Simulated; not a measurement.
# How many bands does the GW gap of SnS2 (I-42d) need?, part 2 of 2

Aim: see how the G0W0 gap of SnS2 (I-42d) on LDA moves with empty bands and screening cutoff, and what each rung costs.

G0W0 on LDA, plane waves, PAW; PAW set soft_1. Known limits of the many-body steps: not at the basis limit; no spin-orbit coupling.

So far. Step 4 (1025 empty bands, screening to 190 eV): Against the run with 4×4×4 mesh, 476 empty bands, screening to 114 eV, PAW set soft_1 files, the gap moves by +0.007 eV.

**5. Changing the frequency model: 4×4×4 mesh, 476 empty bands, screening to 114 eV, plasmon pole, PAW set soft_1 files**

A plasmon pole stands in for the full frequency dependence of the screening; this run shows what that costs in accuracy. Bands and cutoff differ from the step before, so it is read against an earlier run that matches them.

input.yaml reads:

```yaml
crystal:
  lattice:
    - [-2.9632485248, 2.9632485248, 4.9111193577]
    - [2.9632485248, -2.9632485248, 4.9111193577]
    - [2.9632485248, 2.9632485248, -4.9111193577]
  atoms:
    - { symbol: Sn, position: [0.75, 0.25, 0.5] }
    - { symbol: Sn, position: [0.0, 0.0, 0.0] }
    - { symbol: S, position: [0.875, 0.880262, 0.505262] }
    - { symbol: S, position: [0.119738, 0.625, 0.994738] }
    - { symbol: S, position: [0.375, 0.369738, 0.494738] }
    - { symbol: S, position: [0.630262, 0.125, 0.005262] }
kpoints:
  mp_grid: { grid: [4, 4, 4] }
hamiltonian:
  xc: lda
  pseudopotentials: { kind: paw, paw: { folder: soft_1 }, xc_functional: pbe }
scf:
  occupations: { method: fixed }
gw:
  n_empty_bands: 476
  ecut_chi: 114
  qp_bands: [v2, c2]
  qp_kpoints: band_edges
  screening: { model: godby_needs }
```

Launch:

```sh
$ dft run input.yaml --threads 2 --pin off --max-ram 73728MiB --backend cuda --events-out ev --progress --plain --runs-dir out --devices 1 --max-vram 13GiB
```

Numbers of over 12 decimals in the logs are rounded to 6 here.

Log:

```text
GPUs: using 1 of 1 available (devices: 1).
[...]
GPU FFT provider: cuFFT
GPU libraries: cuBLAS 13.8.2, cuFFT 12.4.0, cuSOLVER 12.3.4
Crystal: 6 atoms, lattice volume = 172.495 Å³
Basis set: ecut = 420 eV, 3365 PW (Γ)
Bands: 32, of which v1, the nominal top of the filled ones, is band 26 counted from 1 (25 counted from 0)
Symmetry: 8 space group operations
[...]
k-points: 13 of 64 (time reversal used)
[...]
1    28      6.4665   -10.2317    -3.8680   -14.9651  0.7819     7.3372     7.3318  root
[...]
12    25      3.1747   -17.8362     2.5808   -14.5807  0.7544     2.4953     2.5000  root
    12    26      3.1747   -17.8362     2.5808   -14.5807  0.7544     2.4953     2.5000  root
    12    27      6.0712   -10.4315    -3.7778   -15.0910  0.7851     6.9579     6.9529  root
    12    28      6.0712   -10.4315    -3.7778   -15.0910  0.7851     6.9579     6.9529  root
[key lines of the parts left out:]
SCF converged after 8 iterations
Free energy (F): -15238.806307 eV
Fermi energy:    3.550109 eV
```

It took 60 s on 1 × NVIDIA H100 80GB HBM3 (shared by 6 runs) with 2 threads of AMD EPYC 7R13 (Zen 3), shared host; peak memory 2.9 GiB; 90 s of CPU time.

This step gave:

```
bands summed                                 : 502
plasmon-pole fit frequency                   : 20.39 eV
RPA ε∞ on this mesh (eigenvalues)            : 5.368, 5.368, 5.848
plane waves in the screening matrix          : 485
G0W0 gap on the mesh                         : 2.994 eV
k of the valence top                         : 0, 0, 0
k of the conduction bottom                   : 0, 0, 0
starting gap on the mesh                     : 1.713 eV
least direct G0W0 gap on the computed points : 2.994 eV
```

Against the run with 4×4×4 mesh, 476 empty bands, screening to 114 eV, PAW set soft_1 files, the gap moves by +0.05 eV.

**6. Changing the files: 4×4×4 mesh, 476 empty bands, screening to 114 eV, hard PAW files**

Other atomic data (hard PAW) test the pseudisation: the cutoff goes from 420 to 640 eV and the valence electrons from 52 to 68, which opens shells that were frozen.

This step: G0W0 on LDA, plane waves, PAW.

Changes to input.yaml since step 5:

```diff
@@ -16,3 +16,3 @@
   xc: lda
-  pseudopotentials: { kind: paw, paw: { folder: soft_1 }, xc_functional: pbe }
+  pseudopotentials: { kind: paw, source: dft }
 scf:
@@ -24,2 +24,2 @@
   qp_kpoints: band_edges
-  screening: { model: godby_needs }
+  screening: { model: contour_deformation }
```

Log:

```text
GPUs: using 1 of 1 available (devices: 1).
[...]
GPU FFT provider: cuFFT
GPU libraries: cuBLAS 13.8.2, cuFFT 12.4.0, cuSOLVER 12.3.4
Crystal: 6 atoms, lattice volume = 172.495 Å³
Basis set: ecut = 640 eV, 6341 PW (Γ)
Bands: 41, of which v1, the nominal top of the filled ones, is band 34 counted from 1 (33 counted from 0)
Symmetry: 8 space group operations
[...]
k-points: 13 of 64 (time reversal used)
[...]
1    36      7.1303   -10.2422    -3.9658   -14.9782  0.7566     7.9130     7.9004  root
[...]
12    33      3.8389   -17.8338     2.5855   -14.5810  0.7175     3.1591     3.1717  root
    12    34      3.8389   -17.8338     2.5855   -14.5810  0.7175     3.1591     3.1717  root
    12    35      6.7349   -10.4416    -3.8739   -15.1044  0.7629     7.5355     7.5237  root
    12    36      6.7349   -10.4416    -3.8739   -15.1044  0.7629     7.5355     7.5237  root
[key lines of the parts left out:]
SCF converged after 9 iterations
Free energy (F): -22640.452258 eV
Fermi energy:    4.213777 eV
```

Elapsed: 83 s, on 1 × NVIDIA H100 80GB HBM3 (shared by 6 runs) with 2 threads; peak memory 2.5 GiB; 1.9 min of CPU time.

This step gave:

| Property | Result |
| --- | --- |
| bands summed | 510 |
| RPA ε∞ on this mesh (eigenvalues) | 5.367, 5.367, 5.847 |
| plane waves in the screening matrix | 485 |
| G0W0 gap on the mesh | 2.941 eV |
| k of the valence top | 0, 0, 0 |
| k of the conduction bottom | 0, 0, 0 |
| starting gap on the mesh | 1.714 eV |
| least direct G0W0 gap on the computed points | 2.941 eV |

Against the run with 4×4×4 mesh, 476 empty bands, screening to 114 eV, PAW set soft_1 files, the gap moves by −0.006 eV.

**7. Convergence and cost**

Times are wall times on 1 × NVIDIA H100 80GB HBM3 (shared by 6 runs) with 2 threads of AMD EPYC 7R13 (Zen 3), shared host, good to a factor of about two.

```tsv
mesh	files	frequency	bands summed	cutoff (eV)	start (eV)	G0W0 (eV)	time	host memory (GiB)
4×4×4	PAW set soft_1	contour deformation	194	57	1.713	2.899	20 s	1.3
4×4×4	PAW set soft_1	contour deformation	502	114	1.713	2.947	50 s	2.0
4×4×4	PAW set soft_1	contour deformation	1051	190	1.713	2.954	3.4 min	4.2
4×4×4	PAW set soft_1	plasmon pole	502	114	1.713	2.994	60 s	2.9
4×4×4	hard PAW	contour deformation	510	114	1.714	2.941	83 s	2.5
```

How the two edges are built up, in eV (the quasiparticle level is the starting level plus Σx plus Σc less Vxc):

```tsv
run	edge	start	Σx	Σc	Vxc	Z	QP
194 bands	valence top	3.55	-18.33	2.46	-15.63	0.74	3.31
194 bands	conduction bottom	5.26	-10.25	-3.13	-14.33	0.77	6.21
502 bands	valence top	3.55	-18.33	2.11	-15.63	0.73	2.96
502 bands	conduction bottom	5.26	-10.25	-3.44	-14.33	0.77	5.90
1051 bands	valence top	3.55	-18.33	1.93	-15.63	0.73	2.78
1051 bands	conduction bottom	5.26	-10.25	-3.61	-14.33	0.77	5.73
```

**8. What came out**

```
194 bands, 57 eV                    : 2.899 eV
502 bands, 114 eV                   : 2.947 eV
1051 bands, 190 eV                  : 2.954 eV
estimated limit in bands and cutoff : 2.96 eV
mesh and start                      : 4×4×4, LDA
```

What this shows: A line in one over the bands through the two highest rungs gives 2.96 eV, +0.01 eV from the top rung; the pair below gives 2.98 eV, so the series converges faster than that law. The rungs stand 0.06 eV (194 bands), 0.01 eV (502 bands) and 0.01 eV (1051 bands) from it. From 194 to 1051 bands the gap moves by +0.05 eV while the time grows 10-fold. Σc changes by −0.53 eV at the valence top and −0.48 eV at the conduction bottom, so the levels themselves move more than the gap between them. The plasmon-pole model gives +0.05 eV against contour deformation, 4 % of the correction, and saved no time in this program. Hard PAW files move the gap by −0.01 eV at equal bands and cutoff, +0.001 eV of it in the start. The cheapest rung within 0.1 eV of this estimate is that with 194 bands (20 s). The many-body steps are scalar-relativistic: spin-orbit coupling is not in them.

[Paths, hosts, dates, memory and timing lines, banners, echoed tables and standing remarks are left out of the program output.]

[Logs are printed without paths, hosts, clocks, repeated set-up lines and the standing remarks that a program may print on its own settings, such as how far it seeks lower states.]

[Runs of the session that timed out or met a known fault of the program may be left out.]

[Cells called generated may have been cut or substituted from an entry of the Crystallography Open Database or the Materials Project.]

[Hosts, paths, dates, database ids (printed as entryN), source tags and the programs' standing remarks are cut or masked in the printed files.]
